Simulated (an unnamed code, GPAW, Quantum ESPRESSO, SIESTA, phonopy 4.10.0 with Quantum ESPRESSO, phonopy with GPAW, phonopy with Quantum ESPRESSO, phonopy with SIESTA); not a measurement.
## MgO (Periclase): modes at Γ in several programs

Wanted: relaxed cell and Γ modes of MgO (Periclase), from more than one program.

Calculated with Quantum ESPRESSO 7.5; DFT PBE, plane waves, GBRV ultrasoft pseudopotentials (first level).

The database entry behind the starting cell differs from later determinations by our own check (about 0.1 % long), so it need not match the best structure at ambient conditions.

**1. The starting structure**

It takes space group Fm-3m (No. 225, cubic). The conventional cell has a = 4.217 Å, b = 4.217 Å, c = 4.217 Å, α = 90.00°, β = 90.00°, γ = 90.00°. Nearest to Mg lie 6 O at 2.11 Å. O has 6 Mg at 2.11 Å nearest. Farther neighbours and most contacts between anions are not listed.

**2. A first look**

A cheap run with smearing and empty bands tells whether the crystal has a gap, which sets the smearing width and the k meshes later on.

This step: DFT PBE, scalar-relativistic, plane waves, PAW; PAW set soft_1 (unnamed code).

Contents of input.yaml:

```yaml
crystal:
  lattice:
    - [-2.1085, 0.0, 2.1085]
    - [0.0, 2.1085, 2.1085]
    - [-2.1085, 2.1085, 0.0]
  atoms:
    - { symbol: Mg, position: [0.0, 0.0, 0.0] }
    - { symbol: O, position: [0.5, 0.5, 0.5] }
kpoints:
  mp_grid: { grid: [8, 8, 8] }
hamiltonian:
  xc: pbe
  pseudopotentials: { kind: paw, paw: { folder: soft_1 } }
scf:
  occupations: { method: gaussian, width: 0.1 }
output:
  forces: true
  stress: true
  eigenvalues: true
```

The run is started by

```sh
$ dft run input.yaml --threads 2 --pin off --max-ram 5120MiB --backend cpu --events-out ev --progress --plain --runs-dir out
```

Numbers of over 12 decimals in the logs are rounded to 6 here.

The log of the run:

```text
Engine: dft, aarch64-unknown-linux-gnu
Pseudopotentials: kind: paw
Pseudopotential: Mg, paw, valence charge 10, recommended cutoff 420 eV (normal), soft_1/Mg.paw
Pseudopotential: O, paw, valence charge 6, recommended cutoff 420 eV (normal), soft_1/O.paw
Functional definition: PBE
  parameter kappa = 0.804
  parameter beta = 0.066725
  exchange = pbe_x(kappa = kappa, mu = beta*pi^2/3)
  correlation = pbe_c(beta = beta)
Crystal: 2 atoms, lattice volume = 18.748 Å³
Basis set: ecut = 420 eV, 339 PW (Γ), exchange–correlation on 40×40×40 points (8 copies of the dense FFT grid, shifted against one another)
Bands: 12, of which v1, the nominal top of the filled ones, is band 8 counted from 1 (7 counted from 0)
Symmetry: 48 space group operations
Space group: Fm-3m (ITA 225), of the structure as read, at distance tolerance 2.7e-5 Å
k-points: 29 of 512
Non-local potential: Mg, projectors of the file, l = 0: 3, l = 1: 2, l = 2: 1
[...]
E_aug_tail   = 0.000718  (compensation charges beyond the density's cutoff)
  E_ewald      = -1287.856876
  E_smearing   = -0.000000  (= −TS)
  E_closure    = -0.000000  (closes the sum)
  Σ components = -2494.133146   (vs F -2494.133146, Δ=0.00e0)
--- Forces (eV/Å), atoms counted from 1 ---
  atom   1  Mg     0.00000000     0.00000000     0.00000000
  atom   2  O     -0.00000000    -0.00000000    -0.00000000
  max |Σ_I F_I| component: 9.47e-30 eV/Å
--- Stress (GPa, compression-positive) ---
        4.171879       0.000000      -0.000000
        0.000000       4.171879       0.000000
        0.000000       0.000000       4.171879
  P = ⅓ Tr σ = 4.1719 GPa (41.719 kbar)
--- Band table (eV; the first three rows and the last of 29) ---
  k-point 0: bands = [... 4 lower, -9.2181, 8.0129, 8.0129, 8.0129, 12.7252, 23.8100, 23.8100, 23.8100]
  k-point 1: bands = [... 4 lower, -9.0504, 7.0637, 7.9113, 7.9113, 13.6374, 22.1263, 24.1641, 24.1641]
  k-point 2: bands = [... 4 lower, -8.6159, 5.3698, 7.6775, 7.6775, 15.0869, 20.5758, 24.6598, 24.6598]
  k-point 28: bands = [... 4 lower, -7.6261, 5.0941, 5.0941, 6.2572, 19.6498, 19.6498, 20.1492, 23.5167]
[key lines of the parts left out:]
SCF converged after 6 iterations
Free energy (F): -2494.133146 eV
Fermi energy:    10.370197 eV
```

Wall time 1.1 s (2 threads of Arm Neoverse V2, shared host); peak memory 0.34 GiB.

Numbers from this step:

```yaml
pressure: 4.172 GPa
gap_on_the_k_mesh: 4.712 eV
volume_per_atom: 9.374 Å³
```

A gap of 4.7 eV opens on this mesh, so the crystal is taken as an insulator; the start stands at 4.2 GPa.

**3. Relaxing the cell, Quantum ESPRESSO PBE**

A level has its own equilibrium cell, which is sought here; levels that aren't relaxed below take the first one's cell. Plane waves with GBRV ultrasoft potentials: the basis doesn't move with the atoms and converges with the cutoff.

This step: DFT PBE, plane waves, GBRV ultrasoft pseudopotentials (Quantum ESPRESSO 7.5).

Contents of relax.py:

```python
import os
import numpy as np
from ase.io import read, write
from ase.calculators.espresso import Espresso, EspressoProfile
from ase.constraints import FixSymmetry
from ase.optimize import BFGS
from ase.filters import FrechetCellFilter

def calculator(label):
    return Espresso(profile=EspressoProfile(command='mpirun -n 2 pw.x -nk 2', pseudo_dir=os.path.abspath('pseudo')), directory=label,
                    pseudopotentials={'Mg': 'Mg.upf', 'O': 'O.upf'}, kpts=(8, 8, 8),
                    input_data=dict(ecutwfc=61.0, ecutrho=366.0, occupations='smearing', smearing='gaussian', degauss=0.002, conv_thr=1e-10,
                                    mixing_beta=0.7, electron_maxstep=200, tprnfor=True, tstress=True))

atoms = read('POSCAR')
atoms.set_constraint(FixSymmetry(atoms, symprec=1e-3))
atoms.calc = calculator('relax')
opt = BFGS(FrechetCellFilter(atoms), trajectory='relax.traj')
if not opt.run(fmax=0.002, steps=80):
    raise RuntimeError('relaxation not converged')
print('cell', atoms.cell.cellpar().round(4), 'volume per atom', round(atoms.get_volume() / len(atoms), 4))
```

Contents of POSCAR:

```
Mg O 
 1.0000000000000000
    -2.1084999999999998    0.0000000000000000    2.1084999999999998
     0.0000000000000000    2.1084999999999998    2.1084999999999998
    -2.1084999999999998    2.1084999999999998    0.0000000000000000
 Mg  O  
   1   1
Direct
 -0.0000000000000000  0.0000000000000000 -0.0000000000000000
  0.5000000000000000  0.5000000000000000  0.5000000000000000
```

The run is started by

```sh
$ python relax.py
```

The log of the run:

```text
[clock times left out]
Step          Energy          fmax
BFGS:    0    -2147.983467        0.248915
BFGS:    1    -2147.985914        0.198563
BFGS:    2    -2147.990313        0.005276
BFGS:    3    -2147.990321        0.000124
cell [ 3.0088  3.0088  3.0088 60.     60.     60.    ] volume per atom 9.6299
```

Step by step:

```tsv
step	energy less that of the first step (eV)	volume (Å³)
1	0.0000	18.75
2	-0.0024	18.85
3	-0.0068	19.25
4	-0.0069	19.26
```

```tsv
conventional cell, symmetrised	before	after	change
a (Å)	4.217	4.255	+0.9 %
b (Å)	4.217	4.255	+0.9 %
c (Å)	4.217	4.255	+0.9 %
volume (Å³/atom)	9.37	9.63	+2.7 %
```

The relaxed structure:

```
CELL_PARAMETERS angstrom
-2.12752 0.00000 2.12752
0.00000 2.12752 2.12752
-2.12752 2.12752 0.00000
ATOMIC_POSITIONS crystal
Mg 0.00000 0.00000 0.00000
O 0.50000 0.50000 0.50000
```

Worked out from the results:

* volume per atom: 9.630 Å³

The cutoff is raised for this step, since the stress converges more slowly than the forces and a low one would shrink the cell.

**4. Forces on displaced atoms, Quantum ESPRESSO PBE (own cell)**

At the zone centre all cells move alike, so single atoms of the unit cell are moved, by 0.02 Å along the few directions that symmetry leaves unlike.

Contents of forces.py:

```python
import os
import numpy as np
from ase.io import read, write
from ase.calculators.espresso import Espresso, EspressoProfile
from glob import glob

def calculator(label):
    return Espresso(profile=EspressoProfile(command='mpirun -n 2 pw.x -nk 2', pseudo_dir=os.path.abspath('pseudo')), directory=label,
                    pseudopotentials={'Mg': 'Mg.upf', 'O': 'O.upf'}, kpts=(8, 8, 8),
                    input_data=dict(ecutwfc=45.0, ecutrho=270.0, occupations='smearing', smearing='gaussian', degauss=0.002, conv_thr=1e-10,
                                    mixing_beta=0.7, electron_maxstep=200, tprnfor=True, tstress=False))

forces = []
for name in sorted(glob('POSCAR-*')):
    atoms = read(name, format='vasp')
    atoms.calc = calculator(name.replace('POSCAR', 'disp'))
    forces.append(atoms.get_forces())
    print(name, 'energy', round(atoms.get_potential_energy(), 6), 'eV  largest force', round(float(abs(forces[-1]).max()), 5), 'eV/A', flush=True)
np.save('forces.npy', np.array(forces))
```

Contents of POSCAR:

```
Mg O 
 1.0000000000000000
    -2.1275212999999993    0.0000000000000000    2.1275212999999993
     0.0000000000000000    2.1275212999999988    2.1275212999999993
    -2.1275212999999993    2.1275212999999988    0.0000000000000000
 Mg  O  
   1   1
Direct
 -0.0000000000000000  0.0000000000000000  0.0000000000000000
  0.5000000000000000  0.5000000000000000  0.5000000000000000
```

Contents of displace.py:

```python
import phonopy
from phonopy.interface.calculator import read_crystal_structure, write_supercells_with_displacements

cell, info = read_crystal_structure('POSCAR', interface_mode='vasp')
ph = phonopy.Phonopy(cell, supercell_matrix=[1, 1, 1], primitive_matrix='P')
ph.generate_displacements(distance=0.02)
write_supercells_with_displacements('vasp', ph.supercell, ph.supercells_with_displacements)
ph.save('phonopy_disp.yaml')
print(len(ph.supercells_with_displacements), 'displaced supercells of', len(ph.supercell), 'atoms')
```

The run is started by

```sh
$ python displace.py
$ python forces.py
```

The log of the run:

```text
POSCAR-001 energy -2147.978343 eV  largest force 0.06717 eV/A
POSCAR-002 energy -2147.978342 eV  largest force 0.06721 eV/A
```

The largest force component is 0.067 eV/Å. The forces are taken at 45 Ry, well under the cutoff of the relaxation, so they carry a larger basis error.

**5. Force constants by phonopy, Quantum ESPRESSO PBE (own cell)**

Forces over shifts give the constants, symmetry fills in the rest, and the drift of the forces is removed so that the acoustic modes vanish at Γ.

Contents of phonons.py:

```python
import numpy as np
import phonopy

ph = phonopy.load('phonopy_disp.yaml', produce_fc=False, is_nac=False)
f = np.load('forces.npy')
ph.forces = f - f.mean(axis=1, keepdims=True)
ph.produce_force_constants()
ph.symmetrize_force_constants()
ph.run_qpoints([[0, 0, 0]])
print('THz', np.round(ph.qpoints.frequencies[0], 3))
ph.set_irreps([0, 0, 0], degeneracy_tolerance=0.05)
ph.show_irreps()
```

The run is started by

```sh
$ python phonons.py
```

The log of the run:

```text
THz [ 0.    0.    0.   10.97 10.97 10.97]

-------------------------------
  Irreducible representations
-------------------------------
q-point: [0. 0. 0.]
Point group: m-3m
Point group at q-point: m-3m

Original rotation matrices:

     1         2         3         4         5         6
 --------  --------  --------  --------  --------  --------
  1  0  0  -1  0  0   1  1  1  -1 -1 -1   0  1  0   0 -1  0
  0  1  0   0 -1  0   0  0 -1   0  0  1   1  0  0  -1  0  0
  0  0  1   0  0 -1  -1  0  0   1  0  0  -1 -1 -1   1  1  1

     7         8         9        10        11        12
 --------  --------  --------  --------  --------  --------
  0  0 -1   0  0  1   0  0  1   0  0 -1  -1  0  0   1  0  0
  1  1  1  -1 -1 -1  -1 -1 -1   1  1  1   0 -1  0   0  1  0
  0 -1  0   0  1  0   1  0  0  -1  0  0   1  1  1  -1 -1 -1

    13        14        15        16        17        18
 --------  --------  --------  --------  --------  --------
 -1 -1 -1   1  1  1   0 -1  0   0  1  0   0  0  1   0  0 -1
  0  0  1   0  0 -1  -1  0  0   1  0  0   0  1  0   0 -1  0
  0  1  0   0 -1  0   0  0 -1   0  0  1  -1 -1 -1   1  1  1

    19        20        21        22        23        24
 --------  --------  --------  --------  --------  --------
 -1  0  0   1  0  0  -1 -1 -1   1  1  1   0 -1  0   0  1  0
  0  0 -1   0  0  1   1  0  0  -1  0  0   1  1  1  -1 -1 -1
  0 -1  0   0  1  0   0  0  1   0  0 -1  -1  0  0   1  0  0

    25        26        27        28        29        30
 --------  --------  --------  --------  --------  --------
  1  0  0  -1  0  0   1  1  1  -1 -1 -1   0  1  0   0 -1  0
 -1 -1 -1   1  1  1   0 -1  0   0  1  0   0  0  1   0  0 -1
  0  1  0   0 -1  0   0  0 -1   0  0  1   1  0  0  -1  0  0

    31        32        33        34        35        36
 --------  --------  --------  --------  --------  --------
  0  0 -1   0  0  1  -1 -1 -1   1  1  1   0 -1  0   0  1  0
[...]
37        38        39        40        41        42
 --------  --------  --------  --------  --------  --------
[...]
43        44        45        46        47        48
 --------  --------  --------  --------  --------  --------
[...]
Transformation matrix:

-0.500  0.000 -0.500
 0.000  0.500  0.500
 0.500  0.500  0.000

Rotation matrices after transformation matrix:

     E         i        C4        S4       C4^2       sgh
 --------  --------  --------  --------  --------  --------
[...]
C4        S4       C4^2       sgh       C2        sgd
 --------  --------  --------  --------  --------  --------
[...]
C4^2       sgh       C2        sgd       C3        S6
 --------  --------  --------  --------  --------  --------
[...]
C2        sgd       C3        S6        C4        S4
 --------  --------  --------  --------  --------  --------
[...]
C3        S6        C2        sgd       C3        S6
 --------  --------  --------  --------  --------  --------
[...]
C4        S4        C3        S6        C4        S4
 --------  --------  --------  --------  --------  --------
[...]
0  1  0   0 -1  0   0  0  1   0  0 -1   0  0  1   0  0 -1
  1  0  0  -1  0  0   1  0  0  -1  0  0   0 -1  0   0  1  0

    C3        S6        C2        sgd       C3        S6
 --------  --------  --------  --------  --------  --------
  0 -1  0   0  1  0  -1  0  0   1  0  0   0 -1  0   0  1  0
  0  0  1   0  0 -1   0  0  1   0  0 -1   0  0 -1   0  0  1
 -1  0  0   1  0  0   0  1  0   0 -1  0   1  0  0  -1  0  0

    C2        sgd       C3        S6        C4        S4
 --------  --------  --------  --------  --------  --------
 -1  0  0   1  0  0   0  1  0   0 -1  0   1  0  0  -1  0  0
  0  0 -1   0  0  1   0  0 -1   0  0  1   0  0 -1   0  0  1
  0 -1  0   0  1  0  -1  0  0   1  0  0   0  1  0   0 -1  0

Character table:

  1 (  -0.000): T1u
    ( 3,   0.0) ( 3, 180.0) ( 1,   0.0) ( 1, 180.0) ( 1, 180.0) ( 1,   0.0)
    ( 1,   0.0) ( 1, 180.0) ( 1, 180.0) ( 1,   0.0) ( 1, 180.0) ( 1,   0.0)
    ( 1, 180.0) ( 1,   0.0) ( 1, 180.0) ( 1,   0.0) ( 0,   0.0) ( 0,   0.0)
    ( 1, 180.0) ( 1,   0.0) ( 0,   0.0) ( 0,   0.0) ( 1,   0.0) ( 1, 180.0)
    ( 0,   0.0) ( 0,   0.0) ( 1, 180.0) ( 1,   0.0) ( 0,   0.0) ( 0,   0.0)
    ( 1,   0.0) ( 1, 180.0) ( 0,   0.0) ( 0,   0.0) ( 1,   0.0) ( 1, 180.0)
    ( 0,   0.0) ( 0,   0.0) ( 1, 180.0) ( 1,   0.0) ( 0,   0.0) ( 0,   0.0)
    ( 1, 180.0) ( 1,   0.0) ( 0,   0.0) ( 0,   0.0) ( 1,   0.0) ( 1, 180.0)

  4 (  10.970): T1u
    ( 3,   0.0) ( 3, 180.0) ( 1,   0.0) ( 1, 180.0) ( 1, 180.0) ( 1,   0.0)
    ( 1,   0.0) ( 1, 180.0) ( 1, 180.0) ( 1,   0.0) ( 1, 180.0) ( 1,   0.0)
    ( 1, 180.0) ( 1,   0.0) ( 1, 180.0) ( 1,   0.0) ( 0,   0.0) ( 0,   0.0)
    ( 1, 180.0) ( 1,   0.0) ( 0,   0.0) ( 0,   0.0) ( 1,   0.0) ( 1, 180.0)
    ( 0,   0.0) ( 0,   0.0) ( 1, 180.0) ( 1,   0.0) ( 0,   0.0) ( 0,   0.0)
    ( 1,   0.0) ( 1, 180.0) ( 0,   0.0) ( 0,   0.0) ( 1,   0.0) ( 1, 180.0)
    ( 0,   0.0) ( 0,   0.0) ( 1, 180.0) ( 1,   0.0) ( 0,   0.0) ( 0,   0.0)
    ( 1, 180.0) ( 1,   0.0) ( 0,   0.0) ( 0,   0.0) ( 1,   0.0) ( 1, 180.0)
```

Worked out from the results:

* highest optical zone-centre mode (no LO-TO term): 365.9 cm⁻¹
* lowest optical zone-centre mode: 365.9 cm⁻¹

No LO-TO term; unit eigenvectors of the mass-weighted matrix. Modes at Γ, with each element's share of the kinetic energy:

```tsv
mode	frequency (cm⁻¹)	symmetry	Mg %	O %
1	0.0	T1u	60	40
2	0.0	T1u	60	40
3	0.0	T1u	60	40
4	365.9	T1u	40	60
5	365.9	T1u	40	60
6	365.9	T1u	40	60
```

Displacements in mode 5 (365.9 cm⁻¹), the largest set to 1:
```
Mg1  0.00 -0.66  0.00
O2   0.00  1.00  0.00
```

The lowest optical mode at Γ lies at 366 cm⁻¹.

**6. Forces on displaced atoms, SIESTA PBE TZP**

Strictly confined atomic orbitals (TZP) keep the basis small; forces then carry an error of the basis and a ripple from the real-space grid.

This step: DFT PBE, numerical atomic orbitals (TZP), PseudoDojo norm-conserving pseudopotentials converted to PSML (SIESTA 5.4.2).

Contents of forces.py:

```python
import os
import numpy as np
from ase.io import read, write
from ase.units import Rydberg
from ase.calculators.siesta import Siesta
from ase.calculators.siesta.parameters import Species
from glob import glob

def calculator(label):
    return Siesta(label='siesta', directory=label, command='mpirun -n 2 siesta < PREFIX.fdf > PREFIX.out', xc='PBE', basis_set='TZP',
                  energy_shift=0.002 * Rydberg, mesh_cutoff=800 * Rydberg, spin='non-polarized', pseudo_path=os.path.abspath('pseudo'), symlink_pseudos=True,
                  species=[Species(symbol=e, basis_set='TZP', pseudopotential=e + '.psml') for e in ['Mg', 'O']],
                  fdf_arguments={'kgrid.MonkhorstPack': ['8 0 0 0.0', '0 8 0 0.0', '0 0 8 0.0'], 'SCF.DM.Tolerance': 1e-6, 'MaxSCFIterations': 200, 'SCF.MustConverge': True,
                                 'ElectronicTemperature': '0.01 eV', 'SCF.Mixer.Weight': 0.2, 'SCF.Mixer.History': 8, 'Diag.ParallelOverK': True,
                                 'Grid.CellSampling': ['0.5 0.5 0.0', '0.5 0.0 0.5', '0.0 0.5 0.5']})

forces = []
for name in sorted(glob('POSCAR-*')):
    atoms = read(name, format='vasp')
    atoms.calc = calculator(name.replace('POSCAR', 'disp'))
    forces.append(atoms.get_forces())
    print(name, 'energy', round(atoms.get_potential_energy(), 6), 'eV  largest force', round(float(abs(forces[-1]).max()), 5), 'eV/A', flush=True)
np.save('forces.npy', np.array(forces))
```

POSCAR is that of step 4.

displace.py is that of step 4.

The run is started by

```sh
$ python displace.py
$ python forces.py
```

The log of the run:

```text
POSCAR-001 energy -2068.898672 eV  largest force 0.08546 eV/A
POSCAR-002 energy -2068.898714 eV  largest force 0.08372 eV/A
```

Numbers from this step:

* net force left over, by displaced cell: 0.00172, 2.20e-4 eV/Å

The largest force component is 0.085 eV/Å.

[end of part 1 of 2]

[Host names and launcher messages were left out of these logs when they were recorded.]

[Logs are printed without paths, hosts, clocks, repeated set-up lines and the standing remarks that a program may print on its own settings, such as how far it seeks lower states.]

[Hosts, paths, dates, database ids (printed as entryN), source tags and the programs' standing remarks are cut or masked in the printed files.]
